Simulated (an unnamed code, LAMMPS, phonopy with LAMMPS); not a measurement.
**KI (Pm-3m): interatomic potentials against DFT phonons**

How near do fitted potentials come to DFT for the vibrations of KI (Pm-3m)?

Main program and level: unnamed code; DFT LDA, scalar-relativistic, plane waves, PAW (first level).

### 1. Set-up

Symmetry: Pm-3m, No. 221, cubic system. Conventional cell: a = 4.291 Å, b = 4.291 Å, c = 4.291 Å, α = 90.00°, β = 90.00°, γ = 90.00°. K has 8 I at 3.72 Å nearest. I has 8 K at 3.72 Å nearest. Farther neighbours and most contacts between anions are not listed.

### 2. A probe with smearing

A cheap run with smearing and empty bands tells whether the crystal has a gap, which sets the smearing width and the k meshes later on.

input.yaml

```yaml
crystal:
  lattice:
    - [4.29119666, 0.0, 0.0]
    - [0.0, 4.29119666, 0.0]
    - [0.0, 0.0, 4.29119666]
  atoms:
    - { symbol: K, position: [0.0, 0.0, 0.0] }
    - { symbol: I, position: [0.5, 0.5, 0.5] }
kpoints:
  mp_grid: { grid: [4, 4, 4] }
hamiltonian:
  xc: lda
scf:
  occupations: { method: gaussian, width: 0.1 }
output:
  forces: true
  stress: true
  eigenvalues: true
```

Run with:

```sh
$ dft run input.yaml --threads 2 --pin off --max-ram 5120MiB --backend cpu --events-out ev --progress --plain --runs-dir out
```

Numbers of over 12 decimals in the logs are rounded to 6 here.

Log:

```text
Engine: dft, x86_64-unknown-linux-gnu
Pseudopotentials: kind: paw
Pseudopotential: K, paw, valence charge 9, recommended cutoff 420 eV (normal), K.paw
Pseudopotential: I, paw, valence charge 17, recommended cutoff 420 eV (normal), I.paw
Functional definition: SPW92
  exchange = slater_x
  correlation = pw_c
Crystal: 2 atoms, lattice volume = 79.020 Å³
Basis set: ecut = 420 eV, 1551 PW (Γ)
Bands: 17, of which v1, the nominal top of the filled ones, is band 13 counted from 1 (12 counted from 0)
Symmetry: 48 space group operations
Space group: Pm-3m (ITA 221), of the structure as read, at distance tolerance 4.3e-5 Å
k-points: 10 of 64
Non-local potential: K, projectors of the file, l = 0: 3, l = 1: 2, l = 2: 2
Non-local potential: I, projectors of the file, l = 0: 2, l = 1: 2, l = 2: 2, l = 3: 2
PAW form: soft (Blöchl's): semilocal exchange-correlation on the pseudo side does not see the compensation charge
[...]
E_ewald      = -2173.089925
  E_core_change = 1.038715  (= ΣΔE_core)
  E_smearing   = -0.000000  (= −TS)
  E_closure    = -0.000000  (closes the sum)
  Σ components = -8854.966770   (vs F -8854.966770, Δ=0.00e0)
--- Forces (eV/Å), atoms counted from 1 ---
  atom   1  K     -0.00000000     0.00000000     0.00000000
  atom   2  I      0.00000000    -0.00000000     0.00000000
  max |Σ_I F_I| component: 1.22e-29 eV/Å
--- Stress (GPa, compression-positive) ---
       -1.642974       0.000000       0.000000
        0.000000      -1.642974       0.000000
        0.000000       0.000000      -1.642974
  P = ⅓ Tr σ = -1.6430 GPa (-16.430 kbar)
--- Band table (eV; the first three rows and the last of 10) ---
  k-point 0: bands = [... 9 lower, -7.6567, 3.2417, 3.2417, 3.2417, 6.5912, 8.1678, 8.1678, 11.8427]
  k-point 1: bands = [... 9 lower, -7.4952, 2.0556, 3.2777, 3.2777, 7.6740, 8.6071, 9.4963, 11.7084]
  k-point 2: bands = [... 9 lower, -7.3378, 1.2529, 3.3136, 3.3136, 8.8161, 9.5325, 10.3755, 10.5706]
  k-point 9: bands = [... 9 lower, -7.1411, 1.9179, 1.9179, 1.9179, 9.0250, 9.0250, 9.0250, 12.2415]
[key lines of the parts left out:]
SCF converged after 6 iterations
Free energy (F): -8854.966770 eV
Fermi energy:    5.103068 eV
```

Wall time 5.2 s (2 threads of Intel Xeon Platinum 8175M at 2.50GHz (Skylake/Cascade Lake), shared host); peak memory 0.34 GiB.

Numbers from this step:

```
pressure          : -1.643 GPa
gap on the k-mesh : 2.980 eV
volume per atom   : 39.51 Å³
```

A gap of 3.0 eV opens on this mesh, so the crystal is taken as an insulator; the start stands at -1.6 GPa.

### 3. Relaxation

Harmonic phonons need atoms free of forces, and the cell at zero pressure is wanted, so the reference level first brings cell and atoms to rest.

input.yaml, the sections that differ from step 2:

```yaml
kpoints:
  mp_grid: { grid: [6, 6, 6] }
scf:
  occupations: { method: gaussian, width: 0.02 }
output:
  forces: true
  stress: true
  eigenvalues: true
  write_density: true
  write_potential: true
  elf: true
  volumetric_format: npy
relax:
  adjacent_minimum: "off"
  f_tol: 0.005
  max_steps: 80
  cell: { stress_tol: 0.05 }
# crystal, hamiltonian: as in step 2
```

Log:

```text
[...]
Crystal: 2 atoms, lattice volume = 79.020 Å³
Basis set: ecut = 420 eV, 1551 PW (Γ)
Bands: 17, of which v1, the nominal top of the filled ones, is band 13 counted from 1 (12 counted from 0)
Symmetry: 48 space group operations
[...]
k-points: 20 of 216
[...]
SCF iter   1: F=—  HF=-8854.979641 eV  |F-HF|=—  |Δ(HF+E_count)|=         —  Δρ=4.60e-3  dr2=8.86e-3  ethr=1.77e-3  ⟨swp⟩=7.9  Hψ=2044  notcnv=0
[...]
SCF iter   6: F=-8854.976652 eV  HF=-8854.976652 eV  |F-HF|=9.80e-9  |Δ(HF+E_count)|=   9.41e-8  Δρ=3.32e-6  dr2=1.57e-8  ethr=3.85e-10  ⟨swp⟩=10.7  Hψ=2624  notcnv=0
SCF 1 converged in 6 iterations: F = -8854.976652 eV  dr2 = 1.57e-8
[...]
relax step   1: F+E_penalty+E_count = -8854.97665169 eV  Δ(F+E_penalty+E_count) = +0.000e0 eV  max|allowed force component| = 2.728e-30 eV/Å  Δτ_max = 0.0000 Å  P = -1.711 GPa  Ω = 79.020 Å³  (6 SCF iters, dr2 threshold 1.00e-7 eV, accepted)
[...]
relax step   2: F+E_penalty+E_count = -8855.00940210 eV  Δ(F+E_penalty+E_count) = -3.275e-2 eV  max|allowed force component| = 4.158e-30 eV/Å  Δτ_max = 0.0000 Å  P = -1.195 GPa  Ω = 75.484 Å³  energy of the carried Pulay correction = +3.894e-4 eV  (5 SCF iters, dr2 threshold 2.00e-7 eV, accepted)
[...]
relax step   4: F+E_penalty+E_count = -8855.03211155 eV  Δ(F+E_penalty+E_count) = -2.042e-3 eV  max|allowed force component| = 2.100e-30 eV/Å  Δτ_max = 0.0000 Å  P = -0.000 GPa  Ω = 69.996 Å³  energy of the carried Pulay correction = +1.031e-3 eV  (5 SCF iters, dr2 threshold 2.00e-7 eV, accepted)
[...]
relax step   5: F+E_penalty+E_count = -8855.03114584 eV  Δ(F+E_penalty+E_count) = +9.657e-4 eV  max|allowed force component| = 2.104e-30 eV/Å  Δτ_max = 0.0000 Å  P = -0.005 GPa  Ω = 69.996 Å³  stress off target by 4.56e-3 GPa  SCF on the basis re-selected at this cell (its energy is not comparable with the rows above)  (6 SCF iters)
basis re-selected at this cell: Δ(F+E_penalty+E_count) = +9.657e-4 eV, ΔP = -0.005 GPa vs the last step (what re-selecting the basis moved, of the pressure what is left beyond the Pulay correction that the steps carried, after the strain that the cell walked since its last selection, with what the two solves' SCF thresholds leave and, on support functions, any second-order correction that the steps lacked; it is no m [...]
SCF converged after 6 iterations
Free energy (F): -8855.031146 eV
[...]
Internal energy: -8855.031146 eV  (E = F + TS)
E sigma→0 (E₀):  -8855.031146 eV
Fermi energy:    6.508538 eV
[...]
--- Stress (GPa, compression-positive) ---
       -0.004559      -0.000000       0.000000
       -0.000000      -0.004559       0.000000
        0.000000       0.000000      -0.004559
  P = ⅓ Tr σ = -0.0046 GPa (-0.046 kbar)
--- Band table (eV; the first three rows and the last of 20) ---
  k-point 0: bands = [... 9 lower, -6.7736, 4.4074, 4.4074, 4.4074, 8.1693, 9.1294, 9.1294, 13.2060]
  k-point 1: bands = [... 9 lower, -6.6263, 3.5873, 4.4208, 4.4208, 8.7791, 9.3440, 10.0038, 13.1128]
  k-point 2: bands = [... 9 lower, -6.3663, 2.4659, 4.4467, 4.4467, 9.7451, 9.9640, 11.6615, 12.7590]
  k-point 19: bands = [... 9 lower, -6.0543, 2.7567, 2.7567, 2.7567, 10.3393, 10.3393, 10.3393, 13.9299]
--- Relaxed structure (4 steps of the walk, 4 accepted, 1 SCFs on fresh bases) ---
  F+E_penalty+E_count = -8855.03114584 eV   max|allowed force component| = 2.104e-30 eV/Å   (the final SCF, on the basis selected at the relaxed cell)
  cell:  # Å, volume = 69.9963 Å³
    - [4.121213, 0, 0.0]
    - [0, 4.121213, 0.0]
    - [0, 0.0, 4.121213]
  atoms:
    - { symbol: K, position: [0, 0, 0] }
    - { symbol: I, position: [0.5, 0.5, 0.5] }
```

Elapsed: 5.8 s, on 2 threads; peak memory 0.4 GiB.

The steps of the relaxation:

| step | energy less that of the first step (eV) | largest force component (eV/Å) | pressure (GPa) | volume (Å³) |
| --- | --- | --- | --- | --- |
| 1 | 0.0000 | 0.0000 | -1.71 | 79.02 |
| 2 | -0.0328 | 0.0000 | -1.19 | 75.48 |
| 3 | -0.0534 | 0.0000 | 0.46 | 68.41 |
| 4 | -0.0555 | 0.0000 | 0.00 | 70.00 |
| 5* | -0.0545 | 0.0000 | 0.00 | 70.00 |

Relaxation steps marked * repeat the geometry before them on a plane-wave basis chosen anew for their cell, so energy and pressure can jump there.

The run keeps the 48 symmetry operations that it works with, so distortions that break them were not tested.

| conventional cell, symmetrised | before | after | change |
| --- | --- | --- | --- |
| a (Å) | 4.291 | 4.121 | -4.0 % |
| b (Å) | 4.291 | 4.121 | -4.0 % |
| c (Å) | 4.291 | 4.121 | -4.0 % |
| volume (Å³/atom) | 39.51 | 35.00 | -11.4 % |

Final coordinates:

```xyz
2
Lattice="4.1212 0.0000 0.0000 0.0000 4.1212 0.0000 0.0000 0.0000 4.1212" Properties=species:S:1:pos:R:3 pbc="T T T"
K     0.0000    0.0000    0.0000
I     2.0606    2.0606    2.0606
```

Numbers from this step:

```yaml
pressure: -0.004559 GPa
gap_on_the_k_mesh: 3.322 eV
volume_per_atom: 35.00 Å³
```

### 4. Relaxing the cell and atoms

The search is taken up again from its last cell.

Changes to input.yaml since step 3:

```diff
@@ -2,5 +2,5 @@
   lattice:
-    - [4.29119666, 0.0, 0.0]
-    - [0.0, 4.29119666, 0.0]
-    - [0.0, 0.0, 4.29119666]
+    - [4.1212125906, 0.0, 0.0]
+    - [0.0, 4.1212125906, 0.0]
+    - [0.0, 0.0, 4.1212125906]
   atoms:
```

Log:

```text
[...]
Crystal: 2 atoms, lattice volume = 69.996 Å³
Basis set: ecut = 420 eV, 1357 PW (Γ)
Bands: 17, of which v1, the nominal top of the filled ones, is band 13 counted from 1 (12 counted from 0)
Symmetry: 48 space group operations
[...]
k-points: 20 of 216
[...]
SCF iter   1: F=—  HF=-8855.034372 eV  |F-HF|=—  |Δ(HF+E_count)|=         —  Δρ=5.02e-3  dr2=8.76e-3  ethr=1.77e-3  ⟨swp⟩=7.7  Hψ=2032  notcnv=0
[...]
SCF iter   6: F=-8855.031146 eV  HF=-8855.031146 eV  |F-HF|=2.62e-9  |Δ(HF+E_count)|=   1.31e-7  Δρ=2.71e-6  dr2=4.09e-9  ethr=3.85e-10  ⟨swp⟩=10.9  Hψ=2539  notcnv=0
SCF 1 converged in 6 iterations: F = -8855.031146 eV  dr2 = 4.09e-9
[...]
relax step   1: F+E_penalty+E_count = -8855.03114584 eV  Δ(F+E_penalty+E_count) = +0.000e0 eV  max|allowed force component| = 8.862e-29 eV/Å  Δτ_max = 0.0000 Å  P = -0.005 GPa  Ω = 69.996 Å³  (6 SCF iters, dr2 threshold 1.00e-7 eV, accepted)
[...]
eigensolver tolerance schedule: the retry pair's looser diagonalisation over-reported the residual by 30216.28 of it (diagonalisation noise at an unbounded share of the residual, at the tolerance the schedule requests for it); recorded, not acted on — ethr = c·dr2/N_el stays at c = 1.0e-1
[...]
SCF 2 converged in 4 iterations: F = -8855.031146 eV  dr2 = 1.34e-11
relax step   2: F+E_penalty+E_count = -8855.03114584 eV  Δ(F+E_penalty+E_count) = -4.002e-10 eV  max|allowed force component| = 1.010e-28 eV/Å  Δτ_max = 0.0000 Å  P = -0.005 GPa  Ω = 69.996 Å³  stress off target by 4.56e-3 GPa  SCF on the basis re-selected at this cell (its energy is not comparable with the rows above)  (4 SCF iters)
basis re-selected at this cell: Δ(F+E_penalty+E_count) = -4.002e-10 eV, ΔP = -0.000 GPa vs the last step (what re-selecting the basis moved, of the pressure what is left beyond the Pulay correction that the steps carried, after the strain that the cell walked since its last selection, with what the two solves' SCF thresholds leave and, on support functions, any second-order correction that the steps lacked; it is no  [...]
SCF converged after 4 iterations
Free energy (F): -8855.031146 eV
[...]
Internal energy: -8855.031146 eV  (E = F + TS)
E sigma→0 (E₀):  -8855.031146 eV
Fermi energy:    6.508539 eV
[...]
--- Stress (GPa, compression-positive) ---
       -0.004557       0.000000       0.000000
        0.000000      -0.004557       0.000000
        0.000000       0.000000      -0.004557
  P = ⅓ Tr σ = -0.0046 GPa (-0.046 kbar)
--- Band table (eV; the first three rows and the last of 20) ---
  k-point 0: bands = [... 9 lower, -6.7736, 4.4074, 4.4074, 4.4074, 8.1693, 9.1294, 9.1294, 13.2060]
  k-point 1: bands = [... 9 lower, -6.6263, 3.5873, 4.4208, 4.4208, 8.7791, 9.3440, 10.0038, 13.1128]
  k-point 2: bands = [... 9 lower, -6.3663, 2.4659, 4.4467, 4.4467, 9.7451, 9.9640, 11.6615, 12.7590]
  k-point 19: bands = [... 9 lower, -6.0543, 2.7567, 2.7567, 2.7567, 10.3393, 10.3393, 10.3393, 13.9299]
--- Relaxed structure (1 steps of the walk, 1 accepted, 1 SCFs on fresh bases) ---
[...]
cell:  # Å, volume = 69.9963 Å³
    - [4.1212125906, 0.0, 0.0]
    - [0.0, 4.1212125906, 0.0]
    - [0.0, 0.0, 4.1212125906]
  atoms:
    - { symbol: K, position: [0.0, 0.0, 0.0] }
    - { symbol: I, position: [0.500000, 0.500000, 0.500000] }
```

The job ended after 2.1 s (2 threads; peak memory 0.4 GiB).

Little changed from the start: no atom moved by 0.005 Å and no cell edge by 0.1 %.

Numbers from this step:

```
pressure : -0.004557 GPa
```

### 5. Tight relaxation

Linear response wants forces and stress near zero, so the relaxation is tightened. Mesh or smearing change with it, which can move the cell a little.

input.yaml, the sections that differ from step 4:

```yaml
scf:
  occupations: { method: fixed }
output:
  forces: true
  stress: true
  eigenvalues: true
relax:
  adjacent_minimum: "off"
  f_tol: 0.001
  max_steps: 60
  cell: { stress_tol: 0.01 }
# crystal, kpoints, hamiltonian: as in step 4
```

Log:

```text
[...]
Crystal: 2 atoms, lattice volume = 69.996 Å³
Basis set: ecut = 420 eV, 1357 PW (Γ)
Bands: 17, of which v1, the nominal top of the filled ones, is band 13 counted from 1 (12 counted from 0)
Symmetry: 48 space group operations
[...]
k-points: 20 of 216
[...]
SCF iter   1: F=—  HF=-8855.034370 eV  |F-HF|=—  |Δ(HF+E_count)|=         —  Δρ=5.02e-3  dr2=8.78e-3  ethr=1.77e-3  ⟨swp⟩=5.0  Hψ=1605  notcnv=0  defer=33
[...]
SCF iter   6: F=-8855.031146 eV  HF=-8855.031146 eV  |F-HF|=2.56e-9  |Δ(HF+E_count)|=   9.61e-8  Δρ=2.69e-6  dr2=3.92e-9  ethr=3.85e-10  ⟨swp⟩=9.1  Hψ=2024  notcnv=0
SCF 1 converged in 6 iterations: F = -8855.031146 eV  dr2 = 3.92e-9
[...]
relax step   1: F+E_penalty+E_count = -8855.03114584 eV  Δ(F+E_penalty+E_count) = +0.000e0 eV  max|allowed force component| = 5.049e-29 eV/Å  Δτ_max = 0.0000 Å  P = -0.005 GPa  Ω = 69.996 Å³  (6 SCF iters, dr2 threshold 1.00e-7 eV, accepted)
[...]
SCF 2 converged in 5 iterations: F = -8855.031146 eV  dr2 = 2.38e-13
relax step   2: F+E_penalty+E_count = -8855.03114584 eV  Δ(F+E_penalty+E_count) = -5.111e-10 eV  max|allowed force component| = 7.547e-29 eV/Å  Δτ_max = 0.0000 Å  P = -0.005 GPa  Ω = 69.996 Å³  stress off target by 4.56e-3 GPa  SCF on the basis re-selected at this cell (its energy is not comparable with the rows above)  (5 SCF iters)
[...]
SCF converged after 5 iterations
Free energy (F): -8855.031146 eV
[...]
Internal energy: -8855.031146 eV  (E = F + TS)
E sigma→0 (E₀):  -8855.031146 eV
Fermi energy:    4.847621 eV
[...]
--- Stress (GPa, compression-positive) ---
       -0.004560       0.000000       0.000000
        0.000000      -0.004560       0.000000
        0.000000       0.000000      -0.004560
  P = ⅓ Tr σ = -0.0046 GPa (-0.046 kbar)
--- Band table (eV; the first three rows and the last of 20) ---
  k-point 0: bands = [... 9 lower, -6.7736, 4.4074, 4.4074, 4.4074, 8.1693, 9.1294, 9.1294, 13.2060]
  k-point 1: bands = [... 9 lower, -6.6263, 3.5872, 4.4208, 4.4208, 8.7791, 9.3440, 10.0038, 13.1128]
  k-point 2: bands = [... 9 lower, -6.3663, 2.4659, 4.4467, 4.4467, 9.7451, 9.9640, 11.6615, 12.7590]
  k-point 19: bands = [... 9 lower, -6.0543, 2.7567, 2.7567, 2.7567, 10.3393, 10.3393, 10.3393, 13.9299]
--- Relaxed structure (1 steps of the walk, 1 accepted, 1 SCFs on fresh bases) ---
[...]
cell:  # Å, volume = 69.9963 Å³
    - [4.1212125906, 0.0, 0.0]
    - [0.0, 4.1212125906, 0.0]
    - [0.0, 0.0, 4.1212125906]
  atoms:
    - { symbol: K, position: [0.0, 0.0, 0.0] }
    - { symbol: I, position: [0.500000, 0.500000, 0.500000] }
```

It took 2.1 s on 2 threads; peak memory 0.35 GiB; 3.7 s of CPU time.

Little changed from the start: no atom moved by 0.005 Å and no cell edge by 0.1 %.

Worked out from the results:

```
pressure : -0.004560 GPa
```

The pressure is down to 0.005 GPa, small enough for phonons.

(Part 1 of 4 ends here.)

[Host names and launcher messages were left out of these logs when they were recorded.]

[Logs are printed without paths, hosts, clocks, repeated set-up lines and the standing remarks that a program may print on its own settings, such as how far it seeks lower states.]

[Hosts, paths, dates, database ids (printed as entryN), source tags and the programs' standing remarks are cut or masked in the printed files.]
